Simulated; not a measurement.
# Magnetic state of BaMn2P2 from several starts

Wanted: the moments of BaMn2P2 and the energy of each order that was tried.

Program: an electronic-structure code. Level of theory: PBEsol; plane-wave spin-polarised DFT, collinear, default PAW files, self-consistent single point. Results are calculated unless marked as measured.

Experimental background.

“Short- and long-range magnetic order in LaMnAsO” (2015, arxiv:1512.07085) quotes from earlier work for BaMn2P2 (literature sample): moment (ordered moment per Mn at low temperature) 4.2 ± 0.1 μB [literature value in a comparison table; exact low temperature not stated].

### Step 1. The structure

The structure is tetragonal, space group I4/mmm (No. 139). Conventional cell: a = 4.037 Å, b = 4.037 Å, c = 13.061 Å, α = 90.00°, β = 90.00°, γ = 90.00°. Ba has 8 P at 3.41 Å nearest. Mn has 4 P at 2.46 Å nearest. Nearest to P lie 4 Mn at 2.46 Å and 4 Ba at 3.41 Å. Farther neighbours are not listed.

As a file:

```cif
data_structure
_symmetry_space_group_name_H-M 'I4/mmm'
_symmetry_Int_Tables_number 139
_cell_length_a 4.0370
_cell_length_b 4.0370
_cell_length_c 13.0610
_cell_angle_alpha 90.000
_cell_angle_beta 90.000
_cell_angle_gamma 90.000
_cell_volume 212.86
loop_
_atom_site_label
_atom_site_type_symbol
_atom_site_symmetry_multiplicity
_atom_site_Wyckoff_symbol
_atom_site_fract_x
_atom_site_fract_y
_atom_site_fract_z
_atom_site_occupancy
Ba1 Ba 2 a 0.00000 0.00000 0.00000 1
Mn1 Mn 4 d 0.00000 0.50000 0.25000 1
P1 P 4 e 0.00000 0.00000 0.35700 1
```

### Step 2. Order 1, typed as ferro ++

The first start has every moment pointing the same way.

Input file input.yaml:

```yaml
crystal:
  lattice:
    - [-2.0185, 2.0185, 6.5305]
    - [2.0185, -2.0185, 6.5305]
    - [2.0185, 2.0185, -6.5305]
  atoms:
    - { symbol: Ba, position: [0.0, 0.0, 0.0] }
    - { symbol: Mn, position: [0.75, 0.25, 0.5], spin: 3.5 }
    - { symbol: Mn, position: [0.25, 0.75, 0.5], spin: 3.5 }
    - { symbol: P, position: [0.357, 0.357, 0.0] }
    - { symbol: P, position: [0.643, 0.643, 0.0] }
magnetization:
  spin_polarized: true
kpoints:
  mp_grid: { grid: [16, 16, 16] }
hamiltonian:
  xc: pbesol
scf:
  occupations: { method: fermi_dirac, width: 0.05 }
  lower_state_search: "off"
checkpoint:
  write: ground.run
  compress: false
  write_wavefunctions: false
  write_every: 100000
```

Started as:

```
$ dft run input.yaml --threads 4 --pin off --max-ram 8192MiB --backend cpu --events-out ev --progress --plain --runs-dir out
```

Numbers of over 12 decimals in the logs are rounded to 6 here.

What it wrote:

```text
basis.fft_grid_basis auto: the FFT boxes are laid along the combinations [[1, 0, 1], [0, 1, 1], [0, 0, 1]] of the cell's own vectors, 4.037, 4.037 and 7.127 Å long. The dense box has 27×27×48 points. Along the cell's own vectors, as sized, it would have 48×48×48, 3.16 times as many. Of the 16 symmetry operations that the crystal satisfies within crystal.symmetry.tolerance (time reversal apart; of a slab, those that k [...]
Engine: dft, aarch64-unknown-linux-gnu
Pseudopotentials: kind: paw
Pseudopotential: Ba, paw, valence charge 10, recommended cutoff 420 eV (normal), Ba.paw
Pseudopotential: Mn, paw, valence charge 15, recommended cutoff 420 eV (normal), Mn.paw
Pseudopotential: P, paw, valence charge 5, recommended cutoff 420 eV (normal), P.paw
Functional definition: PBEsol
  exchange = pbesol_x
  correlation = pbesol_c
Crystal: 5 atoms, lattice volume = 106.430 Å³
Basis set: ecut = 420 eV, 2073 PW (Γ), FFT grids on a1+a3, a2+a3, a3
Bands: 35, of which v1, the nominal top of the filled ones, is band 25 counted from 1 (24 counted from 0)
Symmetry: 16 space group operations
Space group: I4/mmm (ITA 139), of the structure as read, at distance tolerance 4.7e-5 Å
Magnetic group: BNS 139.531 (UNI 1191), of the structure as read, at distance tolerance 4.7e-5 Å
k-points: 349 of 4096
Non-local potential: Ba, projectors of the file, l = 0: 3, l = 1: 2, l = 2: 2, l = 3: 2
Non-local potential: Mn, projectors of the file, l = 0: 3, l = 1: 2, l = 2: 3, l = 3: 1
Non-local potential: P, projectors of the file, l = 0: 2, l = 1: 2, l = 2: 2
PAW form: soft (Blöchl's): semilocal exchange-correlation on the pseudo side does not see the compensation charge
PAW frozen core: Ba, regenerated for the run's functional, and the local potential with it (the file was generated under x = pbe(κ = 0.804, μ = 0.219515), c = pbe(β = 0.066725))
PAW frozen core: Mn, regenerated for the run's functional, and the local potential with it (the file was generated under x = pbe(κ = 0.804, μ = 0.219515), c = pbe(β = 0.066725))
PAW frozen core: P, regenerated for the run's functional, and the local potential with it (the file was generated under x = pbe(κ = 0.804, μ = 0.219515), c = pbe(β = 0.066725))
PAW one-centre angular grid: Ba, 194 points (default); XC on 64 Gauss nodes
PAW one-centre angular grid: Mn, 590 points (default); XC on 64 Gauss nodes
PAW one-centre angular grid: P, 110 points (default); XC on 64 Gauss nodes
Initial density: superposition of atomic densities (chi_scale 0.1, normalization cell, long waves kept (reshape's long-wave potential 0.04 eV rms))
Starting moments: Σ|m| = 7 μB on 2 of 5 sites
Initial wavefunctions: pseudopotential atomic-orbital guess
Functional: x = pbesol(κ = 0.804, μ = 0.123457), c = pbesol(β = 0.046)
iter 1 solved again at ethr=3.04e-3 eV; its pass at ethr=3.10e-3 eV (dr2=1.52e0 eV) is discarded
SCF iter   1: F=—  HF=-15083.284122 eV  |F-HF|=—  |Δ(HF+E_count)|=         —  Δρ=1.98e-2 (↑1.98e-2 ↓1.42e-2)  dr2=1.68e0  dr2_m=9.85e-2  M=6.284 μB ∫|m|=6.749 μB  β_m=0.30  ethr=3.04e-3  ⟨swp⟩=1.1  Hψ=167038  notcnv=0
Mixer restart at iter 1: flushing history
preconditioner: auto → Kerker (q_TF=auto, 2.406 Å⁻¹)  [metal: Δε(μ)=0.000 eV  Ē_g=7.999 eV  σ=0.050 eV  W_gap=0.00  n_scr=32 (ndim 8)  ℏωp=20.4 eV  f_vac=0.000  D(μ)=5.40/eV (n_scr^D=50)]
spin=Collinear: Kerker preconditioning applied to the charge; magnetization (m = ρ↑ − ρ↓) channel mixes plain (no charge-response kernel on spin).
spin-set hold released at iteration 1 (the charge has settled, or the pull on large starting moments outlasts its swing): the magnetisation degrees of freedom join the quasi-Newton model from the next iteration; the mixer history was flushed
SCF iter   2: F=—  HF=-15083.159999 eV  |F-HF|=—  |Δ(HF+E_count)|=   1.24e-1  Δρ=1.35e-2 (↑1.05e-2 ↓1.35e-2)  dr2=5.83e-1  dr2_m=5.29e-2  M=6.190 μB ∫|m|=6.694 μB  β_m=0.44  ethr=3.04e-3  ⟨swp⟩=2.7  Hψ=32109  notcnv=0  defer=1
SCF iter   3: F=—  HF=-15083.103746 eV  |F-HF|=—  |Δ(HF+E_count)|=   5.63e-2  Δρ=1.20e-2 (↑1.20e-2 ↓6.83e-3)  dr2=3.73e-1  dr2_m=4.90e-2  M=6.061 μB ∫|m|=6.605 μB  β_m=0.46  ethr=1.17e-3  ⟨swp⟩=3.4  Hψ=42866  notcnv=0  defer=693
SCF iter   4: F=—  HF=-15083.065355 eV  |F-HF|=—  |Δ(HF+E_count)|=   3.84e-2  Δρ=4.70e-3 (↑4.70e-3 ↓4.62e-3)  dr2=1.68e-2  dr2_m=1.82e-2  M=5.823 μB ∫|m|=6.447 μB  β_m=0.76  ethr=7.45e-4  ⟨swp⟩=3.6  Hψ=44679  notcnv=0  defer=1311
SCF iter   5: F=—  HF=-15083.077362 eV  |F-HF|=—  |Δ(HF+E_count)|=   1.20e-2  Δρ=5.31e-3 (↑5.31e-3 ↓2.13e-3)  dr2=1.16e-2  dr2_m=1.23e-2  M=5.479 μB ∫|m|=6.137 μB  β_m=0.88  ethr=3.36e-5  ⟨swp⟩=3.0  Hψ=45632  notcnv=0  defer=1363
SCF iter   6: F=—  HF=-15083.082806 eV  |F-HF|=—  |Δ(HF+E_count)|=   5.44e-3  Δρ=2.93e-3 (↑2.93e-3 ↓2.50e-3)  dr2=4.61e-3  dr2_m=6.68e-3  M=5.264 μB ∫|m|=5.929 μB  β_m=0.22  ethr=2.33e-5  ⟨swp⟩=2.0  Hψ=38443  notcnv=0  defer=1430
SCF iter   7: F=—  HF=-15083.086522 eV  |F-HF|=—  |Δ(HF+E_count)|=   3.72e-3  Δρ=2.61e-3 (↑2.07e-3 ↓2.61e-3)  dr2=2.44e-3  dr2_m=4.98e-3  M=5.097 μB ∫|m|=5.766 μB  β_m=0.17  ethr=9.21e-6  ⟨swp⟩=2.3  Hψ=40593  notcnv=0  defer=1424
SCF iter   8: F=—  HF=-15083.093732 eV  |F-HF|=—  |Δ(HF+E_count)|=   7.21e-3  Δρ=2.74e-3 (↑2.64e-3 ↓2.74e-3)  dr2=4.53e-3  dr2_m=5.26e-3  M=4.790 μB ∫|m|=5.468 μB  β_m=0.94  ethr=4.87e-6  ⟨swp⟩=2.7  Hψ=46718  notcnv=0  defer=1414
SCF iter   9: F=—  HF=-15083.098482 eV  |F-HF|=—  |Δ(HF+E_count)|=   4.75e-3  Δρ=3.58e-3 (↑3.58e-3 ↓1.55e-3)  dr2=9.37e-3  dr2_m=4.46e-3  M=4.577 μB ∫|m|=5.257 μB  β_m=0.97  ethr=4.87e-6  ⟨swp⟩=2.4  Hψ=46146  notcnv=0  defer=1357
SCF iter  10: F=—  HF=-15083.100653 eV  |F-HF|=—  |Δ(HF+E_count)|=   2.17e-3  Δρ=1.04e-3 (↑1.04e-3 ↓6.54e-4)  dr2=2.53e-3  dr2_m=1.89e-4  M=4.351 μB ∫|m|=5.026 μB  β_m=0.98  ethr=4.87e-6  ⟨swp⟩=2.2  Hψ=45078  notcnv=0  defer=1352
SCF iter  11: F=—  HF=-15083.099735 eV  |F-HF|=—  |Δ(HF+E_count)|=   9.19e-4  Δρ=1.51e-3 (↑1.51e-3 ↓6.15e-4)  dr2=8.98e-4  dr2_m=1.05e-3  M=4.453 μB ∫|m|=5.124 μB  β_m=0.88  ethr=4.87e-6  ⟨swp⟩=2.3  Hψ=39011  notcnv=0  defer=1293
SCF iter  12: F=—  HF=-15083.100400 eV  |F-HF|=—  |Δ(HF+E_count)|=   6.66e-4  Δρ=6.27e-4 (↑6.27e-4 ↓1.67e-4)  dr2=2.48e-4  dr2_m=1.42e-4  M=4.305 μB ∫|m|=4.973 μB  β_m=0.94  ethr=1.80e-6  ⟨swp⟩=2.5  Hψ=44585  notcnv=0  defer=1293
SCF iter  13: F=—  HF=-15083.100475 eV  |F-HF|=—  |Δ(HF+E_count)|=   7.49e-5  Δρ=2.90e-4 (↑2.90e-4 ↓8.55e-5)  dr2=4.97e-5  dr2_m=3.20e-5  M=4.324 μB ∫|m|=4.992 μB  β_m=0.96  ethr=4.96e-7  ⟨swp⟩=2.0  Hψ=32896  notcnv=0  defer=1286
SCF iter  14: F=—  HF=-15083.100481 eV  |F-HF|=—  |Δ(HF+E_count)|=   5.86e-6  Δρ=4.68e-5 (↑4.68e-5 ↓3.79e-5)  dr2=4.30e-7  dr2_m=1.59e-6  M=4.336 μB ∫|m|=5.004 μB  β_m=0.97  ethr=9.93e-8  ⟨swp⟩=2.3  Hψ=40218  notcnv=0  defer=1289
SCF iter  15: F=—  HF=-15083.100482 eV  |F-HF|=—  |Δ(HF+E_count)|=   4.97e-7  Δρ=3.45e-5 (↑3.45e-5 ↓2.78e-5)  dr2=1.34e-7  dr2_m=8.62e-7  M=4.343 μB ∫|m|=5.011 μB  β_m=0.98  ethr=8.61e-10  ⟨swp⟩=3.1  Hψ=52356  notcnv=0  defer=1289
iter 16 did not close the SCF: its close was put off for a magnetic moment that had not settled (scf_convergence_deferred on its scf_iter line)
SCF iter  16: F=-15083.100482 eV  HF=-15083.100482 eV  |F-HF|=2.05e-8  |Δ(HF+E_count)|=   6.13e-7  Δρ=8.67e-6 (↑6.29e-6 ↓8.67e-6)  dr2=4.17e-8  dr2_m=4.71e-8  M=4.341 μB ∫|m|=5.009 μB  β_m=0.99  ethr=2.00e-10  ⟨swp⟩=12.3  Hψ=118673  notcnv=0
SCF iter  17: F=-15083.100482 eV  HF=-15083.100482 eV  |F-HF|=8.07e-9  |Δ(HF+E_count)|=   3.71e-8  Δρ=2.63e-6 (↑1.21e-6 ↓2.63e-6)  dr2=9.07e-9  dr2_m=2.50e-9  M=4.340 μB ∫|m|=5.008 μB  ethr=8.34e-11  ⟨swp⟩=1.7  Hψ=65819  notcnv=0
SCF 1 converged in 17 iterations: F = -15083.100482 eV  dr2 = 9.07e-9
  greatest PAW one-centre occupation: 1.001 electrons in one spin orbital (limit 2), on the Mn atom at site 2 (counted from 0), in its partial waves of l = 1
SCF converged after 17 iterations
Magnetization: 4.3400 μB (27.1700 up, 22.8300 down)
Absolute magnetization: 5.0095 μB (∫|ρ↑−ρ↓|, with the PAW one-centre terms)
Spin contamination: 0.2159 ħ² per cell (⟨S²⟩ above its minimum at these occupations)
Per-site moments (μB) at R_I (Å): [(-0.010371, 1.407168), (2.167851, 1.012721), (2.167851, 1.012721), (-0.101595, 1.012721), (-0.101595, 1.012721)]
Free energy (F): -15083.100482 eV
Harris-Foulkes:  -15083.100482 eV  (|F-HF|=8.07e-9)
Internal energy: -15083.062420 eV  (E = F + TS)
E sigma→0 (E₀):  -15083.081451 eV
Entropy (-TS):   -0.038063 eV (-7.613 meV/atom)
Fermi energy:    10.120239 eV
--- Per-component energies (eV) ---
  E_band       = -611.855792
  E_kinetic    = 912.591228
  E_local      = -6456.440264  (includes V_loc(G=0)·N_el)
  E_nonlocal   = 613.443772
  E_hartree    = 2756.613919
  E_xc         = -512.043366
  E_vxc        = -543.846712  (∫ρ·V_xc dr)
  E_paw        = -8791.011383  (= ΣΔE_a)
  E_vpaw       = -650.822882  (= ΣTr[D̂ρ^β])
  E_aug_tail   = -0.000015  (compensation charges beyond the density's cutoff)
  E_ewald      = -3606.799236
  E_core_change = 0.582926  (= ΣΔE_core)
  E_smearing   = -0.038063  (= −TS)
  E_closure    = 0.000000  (closes the sum)
  Σ components = -15083.100482   (vs F -15083.100482, Δ=0.00e0)
```

It took 64 s on 4 threads of Arm Neoverse V2, shared host; peak memory 1.7 GiB; 4.1 min of CPU time.

In the SCF lines HF is the Harris–Foulkes energy and dr2 the Hartree energy of the density residual, in eV; the loop may stop once dr2 is under the threshold and the program's other checks hold. Hψ counts applications of the Hamiltonian.

Site moment by atom:

```csv
atom,site moment (μB)
Ba1,-0.01
Mn2,2.17
Mn3,2.17
P4,-0.10
P5,-0.10
```

The run ends ferromagnetic, with moments up to 2.17 μB.

### Step 3. Run 2 (antiferro q=(0,1/2,0) +−+−)

Wavevectors q are in fractions of the reciprocal vectors of the first cell as typed.

Opposed moments come next; the k mesh has the same density, so that energies compare.

The cell is doubled to 10 atoms to hold this order.

input.yaml, the sections that differ from step 2:

```yaml
crystal:
  lattice:
    - [-2.0185, 2.0185, 6.5305]
    - [4.037, -4.037, 13.061]
    - [2.0185, 2.0185, -6.5305]
  atoms:
    - { symbol: Ba, position: [0.0, 0.0, 0.0] }
    - { symbol: Ba, position: [0.0, 0.5, 0.0] }
    - { symbol: Mn, position: [0.75, 0.125, 0.5], spin: 3.5 }
    - { symbol: Mn, position: [0.75, 0.625, 0.5], spin: -3.5 }
    - { symbol: Mn, position: [0.25, 0.375, 0.5], spin: 3.5 }
    - { symbol: Mn, position: [0.25, 0.875, 0.5], spin: -3.5 }
    - { symbol: P, position: [0.357, 0.1785, 0.0] }
    - { symbol: P, position: [0.357, 0.6785, 0.0] }
    - { symbol: P, position: [0.643, 0.3215, 0.0] }
    - { symbol: P, position: [0.643, 0.8215, 0.0] }
kpoints:
  mp_grid: { grid: [16, 8, 16] }
output:
  write_density: true
  write_potential: true
  elf: true
  volumetric_format: npy
# magnetization, hamiltonian, scf, checkpoint: as in step 2
```

What it wrote:

```text
[...]
Crystal: 10 atoms, lattice volume = 212.860 Å³
Basis set: ecut = 420 eV, 4147 PW (Γ), FFT grids on a1, −a1+a2, a1+a3
Bands: 69, of which v1, the nominal top of the filled ones, is band 50 counted from 1 (49 counted from 0)
Symmetry: 4 space group operations
[...]
k-points: 554 of 2048
[...]
Starting moments: Σ|m| = 14 μB on 4 of 10 sites
Starting magnetic order: antiferromagnet; a translation exchanges its spin sublattices: spin-degenerate at every k-point
[...]
SCF iter   1: F=—  HF=-30167.359620 eV  |F-HF|=—  |Δ(HF+E_count)|=         —  Δρ=1.56e-2 (↑1.56e-2 ↓1.56e-2)  dr2=3.79e0  dr2_m=5.12e-2  M=0.000 μB ∫|m|=14.082 μB  β_m=0.30  ethr=3.10e-3  ⟨swp⟩=9.1  Hψ=195424  notcnv=0  defer=615
[...]
SCF iter  14: F=-30166.815859 eV  HF=-30166.815859 eV  |F-HF|=1.46e-11  |Δ(HF+E_count)|=  1.02e-10  Δρ=5.29e-8 (↑5.29e-8 ↓5.29e-8)  dr2=2.52e-11  dr2_m=3.03e-13  M=0.000 μB ∫|m|=13.887 μB  ethr=1.00e-12  ⟨swp⟩=2.0  Hψ=81383  notcnv=0
SCF 1 converged in 14 iterations: F = -30166.815859 eV  dr2 = 2.52e-11
[...]
SCF converged after 14 iterations
an eigenvalue changed by more than its tolerance at an iteration that met the thresholds in force, so the SCF went on 2 times: the last check was not made
the last check of whether an eigenvalue changes by more than its tolerance under the output density was not made (no_room)
Magnetization: 0.0000 μB (50.0000 up, 50.0000 down)
Absolute magnetization: 13.8890 μB (∫|ρ↑−ρ↓|, with the PAW one-centre terms)
[...]
Per-site moments (μB) at R_I (Å): [(5.3643252362223084e-17, 1.407168), (-5.5440028706114443e-17, 1.407168), (3.043230, 1.012721), (-3.043230, 1.012721), (3.043230, 1.012721), (-3.043230, 1.012721), (-0.025444, 1.012721), (0.025444, 1.012721), (-0.025444, 1.012721), (0.025444, 1.012721)]
Free energy (F): -30166.815859 eV
[...]
Internal energy: -30166.746041 eV  (E = F + TS)
E sigma→0 (E₀):  -30166.780950 eV
Entropy (-TS):   -0.069817 eV (-6.982 meV/atom)
Fermi energy:    10.129156 eV
[...]
--- Band table (eV; the first three rows and the last of 1108) ---
  k-point 0 ↑: bands = [... 46 lower, 9.4480, 9.5902, 10.0315, 10.5412, 10.5723, 10.6394, 10.6538, 11.2394, ... 15 higher]
  k-point 1 ↑: bands = [... 46 lower, 9.4416, 9.5004, 10.1508, 10.3441, 10.4954, 10.6488, 10.8063, 11.2003, ... 15 higher]
  k-point 2 ↑: bands = [... 46 lower, 9.3587, 9.4394, 10.1217, 10.2560, 10.3723, 10.6345, 11.0127, 11.1643, ... 15 higher]
  k-point 553 ↓: bands = [... 46 lower, 9.5870, 9.6428, 9.9380, 10.2714, 10.3837, 10.9609, 11.1006, 11.1375, ... 15 higher]
```

It took 3.4 min on 4 threads; peak memory 6.5 GiB; 14 min of CPU time.

Site moment by atom:

```csv
atom,site moment (μB)
Ba1,0.00
Ba2,0.00
Mn3,3.04
Mn4,-3.04
Mn5,3.04
Mn6,-3.04
P7,-0.03
P8,0.03
P9,-0.03
P10,0.03
```

The run ends antiferromagnetic, with moments up to 3.04 μB, 61.5 meV an atom below the first run in free energy.

(Continued in part 2 of 2.)

[Logs and program files are shortened in this print: banners, set-up blocks, solver, clock and traceback lines can be left out without a mark of their own.]

[Logs are printed without paths, hosts, clocks, repeated set-up lines and the standing remarks that a program may print on its own settings, such as how far it seeks lower states.]

[Hosts, paths, dates, database ids (printed as entryN), source tags and the programs' standing remarks are cut or masked in the printed files.]

[Where a cell is said to come from a database of computed structures, the database is the Materials Project.]
